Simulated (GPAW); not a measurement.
**A GW run on CaSe (Fm-3m) in GPAW, with inputs changed**

Aim: change inputs of a GW run on CaSe (Fm-3m) and see what moves.

Main program and level: GPAW 26.7.0; PBE and many-body steps on it, plane waves.

The database entry behind the starting cell differs from later determinations by our own check (0.1 to 0.3 % short, probably kX units), so it need not match the best structure at ambient conditions.

**1. Set-up**

The structure is cubic, space group Fm-3m (No. 225). Conventional cell: a = 5.912 Å, b = 5.912 Å, c = 5.912 Å, α = 90.00°, β = 90.00°, γ = 90.00°. Nearest to Ca lie 6 Se at 2.96 Å. Se has 6 Ca at 2.96 Å nearest. Farther neighbours and most contacts between anions are not listed.

As a file:

```cif
data_structure
_symmetry_space_group_name_H-M 'P 1'
_symmetry_Int_Tables_number 1
_cell_length_a 4.1804
_cell_length_b 4.1804
_cell_length_c 4.1804
_cell_angle_alpha 60.000
_cell_angle_beta 60.000
_cell_angle_gamma 60.000
_cell_volume 51.66
loop_
_atom_site_label
_atom_site_type_symbol
_atom_site_fract_x
_atom_site_fract_y
_atom_site_fract_z
_atom_site_occupancy
Ca1 Ca 0.00000 0.00000 0.00000 1
Se2 Se 0.50000 0.50000 0.50000 1
```

The cell and positions come from the Crystallography Open Database and are kept as given unless a step says otherwise.

**2. Base**

This step: GPAW 26.7.0; G0W0 on PBE, plane waves, PAW.

Now the one-shot GW correction: screening in the RPA, then the self-energy of the levels asked for.

run.py reads:

```python
import json
import numpy as np
from gpaw.mpi import world
from gpaw.response.g0w0 import G0W0

gw = G0W0('full.gpw',
    filename='gw',
    kpts=[0, 5],
    bands=(6, 10),
    ecut=75,
    nbands=76,
    integrate_gamma='WS',
    ppa=True)
gw.calculate()
res = {mode: {k: v for k, v in r.items() if k != 'sigma_eskwn'}
       for mode, r in gw.all_results.items()}

if world.rank == 0:
    with open('result.json', 'w') as f:
        json.dump(res, f, default=lambda x: x.tolist())
```

Run with:

```
mpirun -n 4 gpaw python run.py
```

Numbers of over 12 decimals in the logs are rounded to 6 here.

What it wrote:

```text
Using integrator: PointIntegrator
FrequencyGridDescriptor(from 0.000+0.000j to 0.000+27.211j eV, 2 points)
Nonperiodic BCs:  [False False False]
Using integrator: PointIntegrator
FrequencyGridDescriptor(from 0.000+0.000j to 0.000+27.211j eV, 2 points)
Nonperiodic BCs:  [False False False]
  ___  _ _ _
 |   || | | |
 | | || | | |
 |__ ||_____|
 |___|

BZ k-points: Symmetries present (total): 48

  [... matrices ...]
64 k-points: 4 x 4 x 4 Monkhorst-Pack grid + [1/8,1/8,1/8]
8 k-points in the irreducible part of the Brillouin zone
       k-points in crystal coordinates                weights
   0:     0.00000000    0.00000000    0.00000000          1/64
   1:     0.25000000    0.25000000    0.00000000          6/64
   2:     0.25000000    0.25000000    0.25000000          8/64
   3:     0.50000000    0.25000000   -0.25000000          6/64
   4:     0.50000000    0.25000000    0.25000000         12/64
   5:     0.50000000    0.50000000    0.00000000          3/64
   6:     0.50000000    0.50000000    0.25000000         24/64
   7:     0.50000000    0.50000000    0.50000000          4/64

Distributing spins, k-points and bands (1 x 2 x 4) over 4 processes
Number of blocks: 1

Quasi particle states:
k-points (IBZ indices): [0, 5]
Band range: (6, 10)
  [... matrices ...]
Computational parameters:
Plane wave cut-off: 75 eV
Number of bands: 76
Coulomb cutoff: None
Broadening: 0.1 eV

fxc modes: GW
Kernel: RPA
Using Godby-Needs plasmon-pole approximation:
  Fitting energy: i*E0, E0 = 1.000 Hartree
Summing all q:

Calculating screened Coulomb potential
No Coulomb truncation
FrequencyGridDescriptor(from 0.000+0.000j to 0.000+27.211j eV, 2 points)
Removing empty qpoint cache files...

Calculating chi0 body with:
    Ground state adapter containing:
    Number of spins: 1
    Number of kpoints: 64
    Number of irreducible kpoints: 8
    Number of completely occupied states: 8
    Number of partially occupied states: 8
    Occupied states memory: 1.130493 M / cpu

    Linear response parametrization:
    q_c: [0.0, 0.0, 0.0]
    Number of frequency points: 2
    Planewave cutoff: 75.0
    Number of bands: 76
    Number of planewaves: 65
    Broadening (eta): 1e-06
    comm.size: 4
    kncomm.size: 4
    blockcomm.size: 1

    Memory estimate of potentially large arrays:
        chi0_wGG: 0.128937 M / cpu
Integrating chi0 body.

Symmetries of q_c:
    Direct symmetries (Uq -> q): 48
    Indirect symmetries (TUq -> q): 0
In total 48 allowed symmetries.

  [... matrices ...]
8 groups of equivalent kpoints. 87.5% reduction.

Integral kind: response function
Integrating chi0 head and wings.

Symmetries of q_c:
    Direct symmetries (Uq -> q): 48
    Indirect symmetries (TUq -> q): 0
In total 48 allowed symmetries.

  [... matrices ...]
8 groups of equivalent kpoints. 87.5% reduction.

Integral kind: response function wings

Calculating chi0 body with:
    Ground state adapter containing:
    Number of spins: 1
    Number of kpoints: 64
    Number of irreducible kpoints: 8
    Number of completely occupied states: 8
    Number of partially occupied states: 8
    Occupied states memory: 1.130493 M / cpu

    Linear response parametrization:
[... the further q-points ...]

Results:
f:      Occupation numbers
eps:     KS-eigenvalues [eV]
vxc:     KS vxc [eV]
exx:     Exact exchange [eV]
sigma:   Self-energies [eV]
dsigma:  Self-energy derivatives
Z:       Renormalization factors
qp:      QP-energies [eV]

k-point 0 (0): (0.000, 0.000, 0.000)                GW
band       f     eps     vxc     exx   sigma  dsigma       Z      qp
                                                                   GW
   6   1.000   4.499 -14.903 -17.485   1.779  -0.249   0.801   3.856
   7   1.000   4.499 -14.903 -17.485   1.779  -0.249   0.801   3.856
   8   0.000   7.864 -11.212  -6.950  -3.688  -0.213   0.824   8.337
   9   0.000   8.215 -12.905  -6.768  -4.315  -0.234   0.810   9.690

k-point 1 (5): (0.500, 0.500, 0.000)                GW
band       f     eps     vxc     exx   sigma  dsigma       Z      qp
                                                                   GW
   6   1.000   3.563 -14.055 -17.073   2.010  -0.256   0.796   2.760
   7   1.000   3.563 -14.055 -17.073   2.010  -0.256   0.796   2.760
   8   0.000   6.544 -10.584  -5.796  -3.724  -0.221   0.819   7.415
   9   0.000   9.523 -16.151  -9.036  -4.443  -0.242   0.805  11.675
```

The job ended after 16 s (4 MPI ranks of Arm Neoverse V1, shared host; peak memory 1 GiB; 64 s of CPU time).

Numbers from this step:

```
G0W0 gap on the points computed              : 3.559 eV
least direct G0W0 gap on the computed points : 4.481 eV
Z at the valence top                         : 0.8007
Z at the conduction bottom                   : 0.8191
starting gap on the mesh                     : 2.045 eV
k of the valence top                         : 0, 0, 0
k of the conduction bottom                   : 0.5, 0.5, 0
```

The gap on the mesh goes from 2.05 eV to 3.56 eV, a correction of +1.51 eV.

**3. Fewer bands**

run.py: that of step 2 with these lines changed.

```diff
@@ -9,4 +9,4 @@
     bands=(6, 10),
-    ecut=75,
-    nbands=76,
+    ecut=100,
+    nbands=12,
     integrate_gamma='WS',
```

Run with:

```
mpirun -n 4 gpaw python run.py
```

What it wrote:

```text
Using integrator: PointIntegrator
FrequencyGridDescriptor(from 0.000+0.000j to 0.000+27.211j eV, 2 points)
Nonperiodic BCs:  [False False False]
Using integrator: PointIntegrator
FrequencyGridDescriptor(from 0.000+0.000j to 0.000+27.211j eV, 2 points)
Nonperiodic BCs:  [False False False]
  ___  _ _ _
 |   || | | |
 | | || | | |
 |__ ||_____|
 |___|

BZ k-points: Symmetries present (total): 48

  [... matrices ...]
64 k-points: 4 x 4 x 4 Monkhorst-Pack grid + [1/8,1/8,1/8]
8 k-points in the irreducible part of the Brillouin zone
       k-points in crystal coordinates                weights
   0:     0.00000000    0.00000000    0.00000000          1/64
   1:     0.25000000    0.25000000    0.00000000          6/64
   2:     0.25000000    0.25000000    0.25000000          8/64
[...]
6:     0.50000000    0.50000000    0.25000000         24/64
   7:     0.50000000    0.50000000    0.50000000          4/64

Distributing spins, k-points and bands (1 x 2 x 4) over 4 processes
Number of blocks: 1

Quasi particle states:
k-points (IBZ indices): [0, 5]
Band range: (6, 10)
  [... matrices ...]
Computational parameters:
Plane wave cut-off: 100 eV
Number of bands: 12
Coulomb cutoff: None
Broadening: 0.1 eV

fxc modes: GW
Kernel: RPA
Using Godby-Needs plasmon-pole approximation:
  Fitting energy: i*E0, E0 = 1.000 Hartree
Summing all q:

Calculating screened Coulomb potential
No Coulomb truncation
FrequencyGridDescriptor(from 0.000+0.000j to 0.000+27.211j eV, 2 points)
Removing empty qpoint cache files...

Calculating chi0 body with:
    Ground state adapter containing:
    Number of spins: 1
    Number of kpoints: 64
    Number of irreducible kpoints: 8
    Number of completely occupied states: 8
    Number of partially occupied states: 8
[...]
Number of frequency points: 2
    Planewave cutoff: 100.0
    Number of bands: 12
    Number of planewaves: 113
    Broadening (eta): 1e-06
    comm.size: 4
    kncomm.size: 4
    blockcomm.size: 1

    Memory estimate of potentially large arrays:
        chi0_wGG: 0.389679 M / cpu
Integrating chi0 body.

Symmetries of q_c:
    Direct symmetries (Uq -> q): 48
    Indirect symmetries (TUq -> q): 0
In total 48 allowed symmetries.

  [... matrices ...]
8 groups of equivalent kpoints. 87.5% reduction.

Integral kind: response function
Integrating chi0 head and wings.

Symmetries of q_c:
    Direct symmetries (Uq -> q): 48
    Indirect symmetries (TUq -> q): 0
In total 48 allowed symmetries.

  [... matrices ...]
8 groups of equivalent kpoints. 87.5% reduction.

Integral kind: response function wings

Calculating chi0 body with:
    Ground state adapter containing:
    Number of spins: 1
    Number of kpoints: 64
    Number of irreducible kpoints: 8
    Number of completely occupied states: 8
    Number of partially occupied states: 8
    Occupied states memory: 1.130493 M / cpu

    Linear response parametrization:
[... the further q-points ...]

Results:
f:      Occupation numbers
eps:     KS-eigenvalues [eV]
vxc:     KS vxc [eV]
exx:     Exact exchange [eV]
sigma:   Self-energies [eV]
dsigma:  Self-energy derivatives
Z:       Renormalization factors
qp:      QP-energies [eV]

k-point 0 (0): (0.000, 0.000, 0.000)                GW
band       f     eps     vxc     exx   sigma  dsigma       Z      qp
                                                                   GW
   6   1.000   4.499 -14.903 -17.485   2.615  -0.194   0.838   4.527
   7   1.000   4.499 -14.903 -17.485   2.609  -0.194   0.838   4.522
   8   0.000   7.864 -11.212  -6.950  -1.103  -0.130   0.885  10.660
[...]
k-point 1 (5): (0.500, 0.500, 0.000)                GW
band       f     eps     vxc     exx   sigma  dsigma       Z      qp
                                                                   GW
[...]
8   0.000   6.544 -10.584  -5.796  -1.996  -0.207   0.829   8.858
   9   0.000   9.523 -16.151  -9.036  -2.114  -0.230   0.813  13.590
```

Elapsed: 7.8 s, on 4 MPI ranks; peak memory 0.92 GiB.

This step gave:

* G0W0 gap on the points computed: 4.331 eV
* least direct G0W0 gap on the computed points: 5.535 eV
* Z at the valence top: 0.8378
* Z at the conduction bottom: 0.8287
* starting gap on the mesh: 2.045 eV
* k of the valence top: 0, 0, 0
* k of the conduction bottom: 0.5, 0.5, 0

**4. Response cutoff of 2 eV**

run.py: that of step 3 with these lines changed.

```diff
@@ -9,4 +9,4 @@
     bands=(6, 10),
-    ecut=100,
-    nbands=12,
+    ecut=2,
+    nbands=28,
     integrate_gamma='WS',
```

Run with:

```
mpirun -n 4 gpaw python run.py
```

What it wrote:

```text
Using integrator: PointIntegrator
FrequencyGridDescriptor(from 0.000+0.000j to 0.000+27.211j eV, 2 points)
Nonperiodic BCs:  [False False False]
Using integrator: PointIntegrator
FrequencyGridDescriptor(from 0.000+0.000j to 0.000+27.211j eV, 2 points)
Nonperiodic BCs:  [False False False]
  ___  _ _ _
 |   || | | |
 | | || | | |
 |__ ||_____|
 |___|

BZ k-points: Symmetries present (total): 48

  [... matrices ...]
64 k-points: 4 x 4 x 4 Monkhorst-Pack grid + [1/8,1/8,1/8]
8 k-points in the irreducible part of the Brillouin zone
       k-points in crystal coordinates                weights
   0:     0.00000000    0.00000000    0.00000000          1/64
   1:     0.25000000    0.25000000    0.00000000          6/64
   2:     0.25000000    0.25000000    0.25000000          8/64
[...]
6:     0.50000000    0.50000000    0.25000000         24/64
   7:     0.50000000    0.50000000    0.50000000          4/64

Distributing spins, k-points and bands (1 x 2 x 4) over 4 processes
Number of blocks: 1

Quasi particle states:
k-points (IBZ indices): [0, 5]
Band range: (6, 10)
  [... matrices ...]
Computational parameters:
Plane wave cut-off: 2 eV
Number of bands: 28
Coulomb cutoff: None
Broadening: 0.1 eV

fxc modes: GW
Kernel: RPA
Using Godby-Needs plasmon-pole approximation:
  Fitting energy: i*E0, E0 = 1.000 Hartree
Summing all q:

Calculating screened Coulomb potential
No Coulomb truncation
FrequencyGridDescriptor(from 0.000+0.000j to 0.000+27.211j eV, 2 points)
Removing empty qpoint cache files...

Calculating chi0 body with:
    Ground state adapter containing:
    Number of spins: 1
    Number of kpoints: 64
    Number of irreducible kpoints: 8
    Number of completely occupied states: 8
    Number of partially occupied states: 8
    Occupied states memory: 1.130493 M / cpu

    Linear response parametrization:
    q_c: [0.0, 0.0, 0.0]
    Number of frequency points: 2
    Planewave cutoff: 2.0
    Number of bands: 28
    Number of planewaves: 1
    Broadening (eta): 1e-06
    comm.size: 4
    kncomm.size: 4
    blockcomm.size: 1

    Memory estimate of potentially large arrays:
        chi0_wGG: 3.0517578125e-05 M / cpu
Integrating chi0 body.

Symmetries of q_c:
    Direct symmetries (Uq -> q): 48
    Indirect symmetries (TUq -> q): 0
In total 48 allowed symmetries.

  [... matrices ...]
8 groups of equivalent kpoints. 87.5% reduction.

Integral kind: response function
Integrating chi0 head and wings.

Symmetries of q_c:
    Direct symmetries (Uq -> q): 48
    Indirect symmetries (TUq -> q): 0
In total 48 allowed symmetries.

  [... matrices ...]
8 groups of equivalent kpoints. 87.5% reduction.

Integral kind: response function wings

Calculating chi0 body with:
    Ground state adapter containing:
    Number of spins: 1
    Number of kpoints: 64
    Number of irreducible kpoints: 8
    Number of completely occupied states: 8
    Number of partially occupied states: 8
    Occupied states memory: 1.130493 M / cpu

    Linear response parametrization:
    q_c: [0.25, 0.25, 0.0]
    Number of frequency points: 2
    Planewave cutoff: 2.0
    Number of bands: 28
    Number of planewaves: 1
    Broadening (eta): 1e-06
    comm.size: 4
    kncomm.size: 4
    blockcomm.size: 1

    Memory estimate of potentially large arrays:
        chi0_wGG: 3.0517578125e-05 M / cpu
Integrating chi0 body.

Symmetries of q_c:
    Direct symmetries (Uq -> q): 8
    Indirect symmetries (TUq -> q): 0
In total 8 allowed symmetries.

  [... matrices ...]
18 groups of equivalent kpoints. 71.875% reduction.

Integral kind: response function

[... 2 further calls ...]

--- the script ended with ---
ValueError: zero-size array to reduction operation maximum which has no identity
```

Run time: 14 s. Hardware: 4 MPI ranks; peak memory 0.92 GiB.

The run stopped with an error after 14 s.

The program's words: ValueError: zero-size array to reduction operation maximum which has no identity

The fault put into this input: response cutoff of 2 eV.

**5. The runs together**

Times are wall times on 4 MPI ranks of Arm Neoverse V1, shared host, good to a factor of about two.

```tsv
run	mesh	bands	screening cutoff (eV)	DFT gap (eV)	gap on the mesh (eV)	direct (eV)	time
base	4×4×4	76	75	2.045	3.559	4.481	16 s
fewer bands	4×4×4	12	100	2.045	4.331	5.535	7.8 s
```

**6. Summary of results**

* base: 3.559 eV
* fewer bands: 4.331 eV
* known limits: not at the basis limit; no spin-orbit coupling; coarse k mesh

What this shows: Fewer bands: +0.772 eV against base (keys changed: ecut_chi and nbands; the shift is their joint effect). Bands and cutoff are finite, so the gap is not at the basis limit. The miss can reach some tenths of an eV and take either sign; the mesh is an error of its own. These stock PAW sets were not made for GW; the filled d or f shell of Se lies in the frozen core, which bears on start and correction. In the G0W0 runs levels were corrected at 2 k points alone, so a gap called «on the mesh» is the least over those, and an edge elsewhere would be missed. The 4×4×4 mesh is coarse for this cell, which bears on the long-range parts of exchange and screening. The many-body steps are scalar-relativistic: spin-orbit coupling is not in them.

[Paths, hosts, dates, memory and timing lines, banners, echoed tables and standing remarks are left out of the program output.]

[Logs are printed without paths, hosts, clocks, repeated set-up lines and the standing remarks that a program may print on its own settings, such as how far it seeks lower states.]

[Runs of the session that timed out or met a known fault of the program may be left out.]

[Hosts, paths, dates, database ids (printed as entryN), source tags and the programs' standing remarks are cut or masked in the printed files.]
